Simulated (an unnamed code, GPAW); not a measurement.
# MoSeS (model structure) sheet: optical absorption

A sheet has no bulk dielectric constant, so the results for MoSeS (model structure) are given per area. The structure is a model built here, which may or may not match a known phase. The cell is first relaxed with the unnamed code.

Method: DFT, PBE, plane-wave PAW (GPAW data sets), scalar-relativistic, RPA, optical limit, in GPAW 26.7.0.

### Step 1. The structure

The cell holds 3 atoms: 1 Mo, 1 Se and 1 S. Its edges and angles: a = 3.287 Å, b = 3.287 Å, c = 30.293 Å, α = 90.0°, β = 90.0°, γ = 120.0°. The S of the upper face replaced by Se in a single layer of MoS2. Vacuum lies along c. The height across the vacuum is the one that the program set for its solve, not the one typed.

### Step 2. Relaxation

The structure was built or cut out here, so it is relaxed before any spectrum is computed.

This step: DFT, PBE, plane-wave PAW, default files, scalar-relativistic, relaxation (unnamed code).

The input, input.yaml:

```yaml
crystal:
  lattice:
    - [3.2865315916, 2.9e-09, 0.0]
    - [-1.6432657983, 2.8462198472, 0.0]
    - [0.0, 0.0, 19.130296]
  atoms:
    - { symbol: Mo, position: [0.0, 0.0, 0.5] }
    - { symbol: Se, position: [0.6666666667, 0.3333333333, 0.5848495] }
    - { symbol: S, position: [0.6666666667, 0.3333333333, 0.4151505] }
  periodic: [true, true, false]
kpoints:
  mp_grid: { grid: [8, 8, 1] }
scf:
  occupations: { method: fermi_dirac, width: 0.05 }
hamiltonian:
  xc: pbe
output:
  forces: true
  stress: true
  write_density: true
  write_potential: true
  elf: true
  volumetric_format: npy
relax:
  f_tol: 0.02
  max_steps: 50
  cell: {}
```

On the command line:

```
> dft run input.yaml --threads 1 --pin off --max-ram 4096MiB --backend cpu --events-out ev --progress --plain --runs-dir out
```

Numbers of over 12 decimals in the logs are rounded to 6 here.

The log of the run:

```text
Warning: crystal.periodic: the lattice vector that does not repeat stood 0.000° off the slab's normal, 19.130 Å along it as the deck builds it. The run solves the slab on a vector along the normal, 30.293 Å long, with every atom where it was (on the deck's vector they left 15.88 Å outside them, and the widest stretch free of ions among them is 1.62 Å). A fractional position that the run reports is one of the run's ce [...]
crystal.periodic: the lattice vector that does not repeat stood 0.000° off the slab's normal, 19.130 Å along it as the deck builds it. The run solves the slab on a vector along the normal, 30.293 Å long, with every atom where it was (on the deck's vector they left 15.88 Å outside them, and the widest stretch free of ions among them is 1.62 Å). A fractional position that the run reports is one of the run's cell, which [...]
Engine: dft, aarch64-unknown-linux-gnu
Pseudopotentials: kind: paw
Pseudopotential: Mo, paw, valence charge 14, recommended cutoff 420 eV (normal), Mo.paw
Pseudopotential: Se, paw, valence charge 16, recommended cutoff 420 eV (normal), Se.paw
Pseudopotential: S, paw, valence charge 6, recommended cutoff 420 eV (normal), S.paw
Functional definition: PBE
  parameter kappa = 0.804
  parameter beta = 0.066725
  exchange = pbe_x(kappa = kappa, mu = beta*pi^2/3)
  correlation = pbe_c(beta = beta)
Crystal: 3 atoms, lattice volume = 283.365 Å³
Basis set: ecut = 420 eV, 5669 PW (Γ), exchange–correlation on 48×48×432 points (8 copies of the dense FFT grid, shifted against one another)
Bands: 22, of which v1, the nominal top of the filled ones, is band 18 counted from 1 (17 counted from 0)
Symmetry: 6 space group operations
Space group: P3m1 (ITA 156), of the structure as read, at distance tolerance 6.6e-5 Å
k-points: 10 of 64 (time reversal used)
Non-local potential: Mo, projectors of the file, l = 0: 3, l = 1: 2, l = 2: 2, l = 3: 1
Non-local potential: Se, projectors of the file, l = 0: 2, l = 1: 2, l = 2: 3, l = 3: 1
Non-local potential: S, projectors of the file, l = 0: 2, l = 1: 2, l = 2: 2
PAW form: soft (Blöchl's): semilocal exchange-correlation on the pseudo side does not see the compensation charge
PAW one-centre angular grid: Mo, 590 points (default); XC on 64 Gauss nodes
PAW one-centre angular grid: Se, 590 points (default); XC on 64 Gauss nodes
PAW one-centre angular grid: S, 110 points (default); XC on 64 Gauss nodes
Initial density: superposition of atomic densities (neutral atoms: chi_scale 0, normalization atom), corrected by the library's trained network
Initial wavefunctions: pseudopotential atomic-orbital guess
Functional: x = pbe(κ = 0.804, μ = 0.219515), c = pbe(β = 0.066725)
SCF iter   1: F=—  HF=-11329.381847 eV  |F-HF|=—  |Δ(HF+E_count)|=         —  Δρ=2.83e-3  dr2=1.54e-1  ethr=1.77e-3  ⟨swp⟩=13.8  Hψ=1765  notcnv=0
preconditioner: auto → Resta (q_TF=auto, 1.934 Å⁻¹)  ε∞=2.5  [insulator: Δε(μ)=1.713 eV  Ē_g=7.648 eV  σ=0.050 eV  W_gap=1.00  n_scr=18 (ndim 8)  ℏωp=9.4 eV  f_vac=0.768  D(μ)=0.00/eV (n_scr^D=0)  ε∞_Penn≈2.5  vacuum switching on, ρ_ref=4.2e-3 e/Å³]
SCF iter   2: F=—  HF=-11329.406526 eV  |F-HF|=—  |Δ(HF+E_count)|=   2.47e-2  Δρ=3.66e-3  dr2=3.65e-1  ethr=4.27e-4  ⟨swp⟩=4.3  Hψ=497  notcnv=0  recentre
SCF iter   3: F=—  HF=-11329.374619 eV  |F-HF|=—  |Δ(HF+E_count)|=   3.19e-2  Δρ=1.42e-3  dr2=4.78e-3  ethr=4.27e-4  ⟨swp⟩=3.2  Hψ=345  notcnv=0
SCF iter   4: F=—  HF=-11329.378028 eV  |F-HF|=—  |Δ(HF+E_count)|=   3.41e-3  Δρ=5.32e-4  dr2=2.51e-3  ethr=1.33e-5  ⟨swp⟩=3.4  Hψ=444  notcnv=0
SCF iter   5: F=—  HF=-11329.377805 eV  |F-HF|=—  |Δ(HF+E_count)|=   2.23e-4  Δρ=1.87e-4  dr2=2.20e-4  ethr=6.97e-6  ⟨swp⟩=2.6  Hψ=291  notcnv=0
SCF iter   6: F=—  HF=-11329.377780 eV  |F-HF|=—  |Δ(HF+E_count)|=   2.47e-5  Δρ=7.66e-5  dr2=1.62e-5  ethr=6.12e-7  ⟨swp⟩=3.3  Hψ=421  notcnv=0
SCF iter   7: F=—  HF=-11329.377715 eV  |F-HF|=—  |Δ(HF+E_count)|=   6.51e-5  Δρ=1.40e-5  dr2=4.74e-7  ethr=4.50e-8  ⟨swp⟩=3.0  Hψ=459  notcnv=0
SCF iter   8: F=—  HF=-11329.377715 eV  |F-HF|=—  |Δ(HF+E_count)|=   7.40e-9  Δρ=4.94e-6  dr2=1.14e-7  ethr=2.78e-10  ⟨swp⟩=16.5  Hψ=2446  notcnv=0
SCF iter   9: F=-11329.377715 eV  HF=-11329.377715 eV  |F-HF|=7.40e-9  |Δ(HF+E_count)|=   1.32e-7  Δρ=1.63e-6  dr2=1.77e-8  ethr=2.78e-10  ⟨swp⟩=13.0  Hψ=1855  notcnv=0
SCF 1 converged in 9 iterations: F = -11329.377715 eV  dr2 = 1.77e-8
  greatest PAW one-centre occupation: 1.000 electrons in one spin orbital (limit 2), on the Se atom at site 1 (counted from 0), in its partial waves of l = 2
relax step   1: F+E_penalty+E_count = -11329.37771503 eV  Δ(F+E_penalty+E_count) = +0.000e0 eV  max|allowed force component| = 2.290e0 eV/Å  Δτ_max = 0.0000 Å  P = -1.731 N/m  Ω = 283.365 Å³  fix = [c, alpha, beta]  reactions: c -0.000 N/m  (9 SCF iters, dr2 threshold 1.00e-7 eV, accepted)
Crystal: 3 atoms, lattice volume = 277.662 Å³
Basis set: ecut = 420 eV, 5537 PW (Γ), exchange–correlation on 48×48×432 points (8 copies of the dense FFT grid, shifted against one another)
Initial density: handed on by an earlier stage of this run
Initial wavefunctions: those handed on with the density
iter 1 solved again at ethr=2.22e-4 eV; its pass at ethr=3.10e-3 eV (dr2=8.01e-2 eV) is discarded
SCF iter   1: F=—  HF=-11329.476639 eV  |F-HF|=—  |Δ(HF+E_count)|=         —  Δρ=3.85e-3  dr2=8.06e-2  ethr=2.22e-4  ⟨swp⟩=2.7  Hψ=1770  notcnv=0
preconditioner: auto → Resta (q_TF=auto, 1.941 Å⁻¹)  ε∞=2.5  [insulator: Δε(μ)=1.534 eV  Ē_g=7.818 eV  σ=0.050 eV  W_gap=1.00  n_scr=18 (ndim 8)  ℏωp=9.5 eV  f_vac=0.768  D(μ)=0.00/eV (n_scr^D=0)  ε∞_Penn≈2.5  vacuum switching on, ρ_ref=4.4e-3 e/Å³]
SCF iter   2: F=—  HF=-11329.480205 eV  |F-HF|=—  |Δ(HF+E_count)|=   3.57e-3  Δρ=2.76e-3  dr2=1.77e-1  ethr=2.22e-4  ⟨swp⟩=3.0  Hψ=359  notcnv=0
SCF iter   3: F=—  HF=-11329.466045 eV  |F-HF|=—  |Δ(HF+E_count)|=   1.42e-2  Δρ=1.63e-3  dr2=7.36e-3  ethr=2.22e-4  ⟨swp⟩=2.8  Hψ=346  notcnv=0
SCF iter   4: F=—  HF=-11329.466464 eV  |F-HF|=—  |Δ(HF+E_count)|=   4.19e-4  Δρ=5.79e-4  dr2=1.51e-3  ethr=2.04e-5  ⟨swp⟩=2.2  Hψ=372  notcnv=0
SCF iter   5: F=—  HF=-11329.466362 eV  |F-HF|=—  |Δ(HF+E_count)|=   1.02e-4  Δρ=3.48e-4  dr2=4.26e-4  ethr=4.21e-6  ⟨swp⟩=3.2  Hψ=330  notcnv=0
SCF iter   6: F=—  HF=-11329.466373 eV  |F-HF|=—  |Δ(HF+E_count)|=   1.07e-5  Δρ=1.66e-4  dr2=2.52e-4  ethr=1.18e-6  ⟨swp⟩=3.3  Hψ=418  notcnv=0
SCF iter   7: F=—  HF=-11329.466352 eV  |F-HF|=—  |Δ(HF+E_count)|=   2.09e-5  Δρ=3.66e-5  dr2=7.46e-6  ethr=7.00e-7  ⟨swp⟩=2.9  Hψ=336  notcnv=0
[...]
iter 1 solved again at ethr=2.52e-5 eV; its pass at ethr=3.10e-3 eV (dr2=9.08e-3 eV) is discarded
SCF iter   1: F=—  HF=-11329.494813 eV  |F-HF|=—  |Δ(HF+E_count)|=         —  Δρ=1.34e-3  dr2=8.82e-3  ethr=2.52e-5  ⟨swp⟩=3.0  Hψ=1570  notcnv=0
preconditioner: auto → Resta (q_TF=auto, 1.941 Å⁻¹)  ε∞=2.5  [insulator: Δε(μ)=1.732 eV  Ē_g=7.792 eV  σ=0.050 eV  W_gap=1.00  n_scr=18 (ndim 8)  ℏωp=9.5 eV  f_vac=0.768  D(μ)=0.00/eV (n_scr^D=0)  ε∞_Penn≈2.5  vacuum switching on, ρ_ref=4.4e-3 e/Å³]
SCF iter   2: F=—  HF=-11329.495214 eV  |F-HF|=—  |Δ(HF+E_count)|=   4.01e-4  Δρ=9.22e-4  dr2=1.97e-2  ethr=2.45e-5  ⟨swp⟩=2.9  Hψ=393  notcnv=0
SCF iter   3: F=—  HF=-11329.493658 eV  |F-HF|=—  |Δ(HF+E_count)|=   1.56e-3  Δρ=5.81e-4  dr2=1.01e-3  ethr=2.45e-5  ⟨swp⟩=2.7  Hψ=362  notcnv=0
SCF iter   4: F=—  HF=-11329.493593 eV  |F-HF|=—  |Δ(HF+E_count)|=   6.53e-5  Δρ=1.54e-4  dr2=3.88e-5  ethr=2.81e-6  ⟨swp⟩=3.0  Hψ=391  notcnv=0
SCF iter   5: F=—  HF=-11329.493601 eV  |F-HF|=—  |Δ(HF+E_count)|=   7.66e-6  Δρ=6.16e-5  dr2=2.19e-5  ethr=1.08e-7  ⟨swp⟩=3.6  Hψ=477  notcnv=0
SCF iter   6: F=—  HF=-11329.493599 eV  |F-HF|=—  |Δ(HF+E_count)|=   1.35e-6  Δρ=2.67e-5  dr2=4.94e-6  ethr=6.08e-8  ⟨swp⟩=3.0  Hψ=340  notcnv=0
SCF iter   7: F=-11329.493599 eV  HF=-11329.493599 eV  |F-HF|=1.31e-7  |Δ(HF+E_count)|=   5.27e-7  Δρ=8.40e-6  dr2=2.87e-7  ethr=8.33e-10  ⟨swp⟩=14.5  Hψ=2362  notcnv=0
SCF 3 converged in 7 iterations: F = -11329.493599 eV  dr2 = 2.87e-7
relax step   3: F+E_penalty+E_count = -11329.49359870 eV  Δ(F+E_penalty+E_count) = -2.725e-2 eV  max|allowed force component| = 1.176e-1 eV/Å  Δτ_max = 0.0306 Å  P = -0.192 N/m  Ω = 277.283 Å³  energy of the carried Pulay correction = +1.457e-4 eV  fix = [c, alpha, beta]  reactions: c -0.000 N/m  (7 SCF iters, dr2 threshold 3.00e-7 eV, accepted)
[...]
relax step   4: F+E_penalty+E_count = -11329.49419922 eV  Δ(F+E_penalty+E_count) = -6.005e-4 eV  max|allowed force component| = 3.418e-2 eV/Å  Δτ_max = 0.0073 Å  P = +0.050 N/m  Ω = 277.276 Å³  energy of the carried Pulay correction = +1.459e-4 eV  fix = [c, alpha, beta]  reactions: c +0.000 N/m  (6 SCF iters, dr2 threshold 3.00e-7 eV, accepted)
[...]
relax step   5: F+E_penalty+E_count = -11329.49423788 eV  Δ(F+E_penalty+E_count) = -3.866e-5 eV  max|allowed force component| = 7.791e-4 eV/Å  Δτ_max = 0.0015 Å  P = +0.000 N/m  Ω = 277.310 Å³  energy of the carried Pulay correction = +1.451e-4 eV  fix = [c, alpha, beta]  reactions: c +0.000 N/m  (5 SCF iters, dr2 threshold 7.30e-8 eV, accepted)
Initial wavefunctions: pseudopotential atomic-orbital guess (no wavefunctions were taken with the density)
iter 1 solved again at ethr=4.41e-8 eV; its pass at ethr=3.10e-3 eV (dr2=1.59e-5 eV) is discarded
SCF iter   1: F=—  HF=-11329.494086 eV  |F-HF|=—  |Δ(HF+E_count)|=         —  Δρ=1.29e-5  dr2=8.93e-8  ethr=4.41e-8  ⟨swp⟩=7.3  Hψ=2964  notcnv=0
preconditioner: auto → Resta (q_TF=auto, 1.941 Å⁻¹)  ε∞=2.5  [insulator: Δε(μ)=1.707 eV  Ē_g=7.811 eV  σ=0.050 eV  W_gap=1.00  n_scr=18 (ndim 8)  ℏωp=9.5 eV  f_vac=0.768  D(μ)=0.00/eV (n_scr^D=0)  ε∞_Penn≈2.5  vacuum switching on, ρ_ref=4.4e-3 e/Å³]
SCF iter   2: F=—  HF=-11329.494092 eV  |F-HF|=—  |Δ(HF+E_count)|=   5.81e-6  Δρ=6.74e-6  dr2=5.62e-8  ethr=2.48e-10  ⟨swp⟩=3.7  Hψ=538  notcnv=0
SCF iter   3: F=—  HF=-11329.494092 eV  |F-HF|=—  |Δ(HF+E_count)|=   2.51e-8  Δρ=3.73e-6  dr2=1.63e-7  ethr=1.56e-10  ⟨swp⟩=3.2  Hψ=351  notcnv=0  recentre
SCF iter   4: F=—  HF=-11329.494092 eV  |F-HF|=—  |Δ(HF+E_count)|=   1.01e-8  Δρ=1.07e-6  dr2=2.04e-9  ethr=1.56e-10  ⟨swp⟩=2.5  Hψ=308  notcnv=0
SCF iter   5: F=—  HF=-11329.494092 eV  |F-HF|=—  |Δ(HF+E_count)|=   1.26e-9  Δρ=4.29e-7  dr2=9.94e-10  ethr=5.66e-12  ⟨swp⟩=3.2  Hψ=501  notcnv=0
SCF iter   6: F=—  HF=-11329.494092 eV  |F-HF|=—  |Δ(HF+E_count)|=  1.09e-11  Δρ=1.94e-7  dr2=5.97e-11  ethr=2.76e-12  ⟨swp⟩=2.9  Hψ=291  notcnv=0
SCF iter   7: F=-11329.494092 eV  HF=-11329.494092 eV  |F-HF|=8.73e-11  |Δ(HF+E_count)|=  4.33e-10  Δρ=5.62e-8  dr2=1.43e-11  ethr=1.00e-12  ⟨swp⟩=13.6  Hψ=1615  notcnv=0
SCF 6 converged in 7 iterations: F = -11329.494092 eV  dr2 = 1.43e-11
relax step   6: F+E_penalty+E_count = -11329.49409165 eV  Δ(F+E_penalty+E_count) = +1.462e-4 eV  max|allowed force component| = 7.472e-4 eV/Å  Δτ_max = 0.0000 Å  P = +0.001 N/m  Ω = 277.310 Å³  fix = [c, alpha, beta]  reactions: c +0.000 N/m  stress off target by 1.29e-3 N/m on what of the cell is left free  SCF on the basis re-selected at this cell (its energy is not comparable with the rows above)  (7 SCF iters)
basis re-selected at this cell: Δ(F+E_penalty+E_count) = +1.462e-4 eV, ΔP = +0.001 N/m vs the last step (what re-selecting the basis moved, of the pressure what is left beyond the Pulay correction that the steps carried, after the strain that the cell walked since its last selection, with what the two solves' SCF thresholds leave and, on support functions, any second-order correction that the steps lacked; it is no m [...]
WARN: The output density's exchange-correlation potential varies sharply where the density is thin. Do not read a vacuum level from v_tot or v_xc, or from such a field of the output density. On a cell that repeats whose density bears no net charge and no dipole along the vacuum's axis use v_es (v_loc + v_h of the components); under efield.dipole_correction with no amplitude use v_es + v_field, which holds any externa [...]
SCF converged after 7 iterations
Free energy (F): -11329.494092 eV
Harris-Foulkes:  -11329.494092 eV  (|F-HF|=8.73e-11)
Internal energy: -11329.494092 eV  (E = F + TS)
E sigma→0 (E₀):  -11329.494092 eV
Fermi energy:    -4.821844 eV
--- Per-component energies (eV) ---
  E_band       = -1096.958876
  E_kinetic    = 666.468667
  E_local      = -81445.964000  (includes V_loc(G=0)·N_el)
  E_nonlocal   = -424.520886
  E_hartree    = 40225.961748
  E_xc         = -385.125064
  E_vxc        = -415.064153  (∫ρ·V_xc dr)
  E_paw        = -5712.751519  (= ΣΔE_a)
  E_vpaw       = 70.198475  (= ΣTr[D̂ρ^β])
  E_aug_tail   = -0.000558  (compensation charges beyond the density's cutoff)
  E_ewald      = 35746.437519
  E_smearing   = -0.000000  (= −TS)
  E_closure    = -0.000000  (closes the sum)
  Σ components = -11329.494092   (vs F -11329.494092, Δ=0.00e0)
--- Forces (eV/Å), atoms counted from 1 ---
  atom   1  Mo    -0.00000000     0.00000000     0.00074722
  atom   2  Se    -0.00000000     0.00000000    -0.00051243
  atom   3  S     -0.00000000     0.00000000    -0.00023483
  max |Σ_I F_I| component: 3.79e-8 eV/Å
--- 2D stress c σ (N/m, compression-positive) ---
        0.001286       0.000000       0.000000
        0.000000       0.001286       0.000000
        0.000000       0.000000       0.000000
  P = ½ c Tr σ = 0.0013 N/m
--- Band table (eV; the first three rows and the last of 10) ---
  k-point 0: bands = [... 14 lower, -7.5327, -6.8425, -6.8425, -5.6447, -2.8442, -2.8442, -2.5217, -2.5217]
  k-point 1: bands = [... 14 lower, -7.9454, -7.1022, -6.7228, -5.7533, -3.2738, -3.0613, -2.8434, -2.4722]
  k-point 2: bands = [... 14 lower, -8.0246, -7.0895, -7.0452, -6.2837, -3.7153, -3.3213, -2.8328, -1.9258]
  k-point 9: bands = [... 14 lower, -8.8089, -8.5942, -7.6287, -5.7608, -3.9374, -2.7372, -2.4831, -1.1896]
  the weakly bound empty levels are not read free of the cell's end (no_gap_told)
--- Relaxed structure (5 steps of the walk, 5 accepted, 1 SCFs on fresh bases) ---
  F+E_penalty+E_count = -11329.49409165 eV   max|allowed force component| = 7.472e-4 eV/Å   (the final SCF, on the basis selected at the relaxed cell)
  cell:  # Å, volume = 277.3102 Å³
    - [3.251232, 2.862299156194814e-9, 0]
    - [-1.625616, 2.815650, 0]
    - [0, 0, 30.292784]
  atoms:
    - { symbol: Mo, position: [6.101888331751648e-17, 3.766760775883917e-17, 0.313821] }
    - { symbol: Se, position: [0.666667, 0.333333, 0.370071] }
    - { symbol: S, position: [0.666667, 0.333333, 0.263378] }
```

Run time: 35 s. Hardware: 1 thread of Arm Neoverse V2, shared host; peak memory 0.46 GiB.

With the open boundary the program solves in a cell lengthened to 30.3 Å along the normal; volumes below are of that cell.

Step by step:

```csv
step,energy less that of the first step (eV),largest force component (eV/Å),volume (Å³)
1,0.0000,2.2898,283.36
2,-0.0886,1.2241,277.66
3,-0.1159,0.1176,277.28
4,-0.1165,0.0342,277.28
5,-0.1165,0.0008,277.31
6*,-0.1164,0.0007,277.31
```

Relaxation steps marked * repeat the geometry before them on a plane-wave basis chosen anew for their cell, so energy and pressure can jump there.

The run keeps the 6 symmetry operations that it works with, so distortions that break them were not tested.

```
cell as run  before  after  change
      a (Å)   3.287  3.251  -1.1 %
      b (Å)   3.287  3.251  -1.1 %
```

The atoms that moved most (Å, along periodic axes as changes of fractional coordinates times the final cell, across vacuum about the mean position):

```
atom     dx     dy      dz  length
 Mo1  0.000  0.000  -0.059   0.059
  S3  0.000  0.000   0.036   0.036
 Se2  0.000  0.000   0.022   0.022
```

Final coordinates:

```cif
data_structure
_symmetry_space_group_name_H-M 'P 1'
_symmetry_Int_Tables_number 1
_cell_length_a 3.2512
_cell_length_b 3.2512
_cell_length_c 30.2928
_cell_angle_alpha 90.000
_cell_angle_beta 90.000
_cell_angle_gamma 120.000
_cell_volume 277.31
loop_
_atom_site_label
_atom_site_type_symbol
_atom_site_fract_x
_atom_site_fract_y
_atom_site_fract_z
_atom_site_occupancy
Mo1 Mo 0.00000 0.00000 0.31382 1
Se2 Se 0.66667 0.33333 0.37007 1
S3 S 0.66667 0.33333 0.26338 1
```

The relaxation ends with a largest force component of 7.5e-4 eV/Å.

(Continued in part 2 of 2.)

[Machine, clock and banner lines and Python warnings are left out of the logs.]

[Logs are printed without paths, hosts, clocks, repeated set-up lines and the standing remarks that a program may print on its own settings, such as how far it seeks lower states.]

[Hosts, paths, dates, database ids (printed as entryN), source tags and the programs' standing remarks are cut or masked in the printed files.]
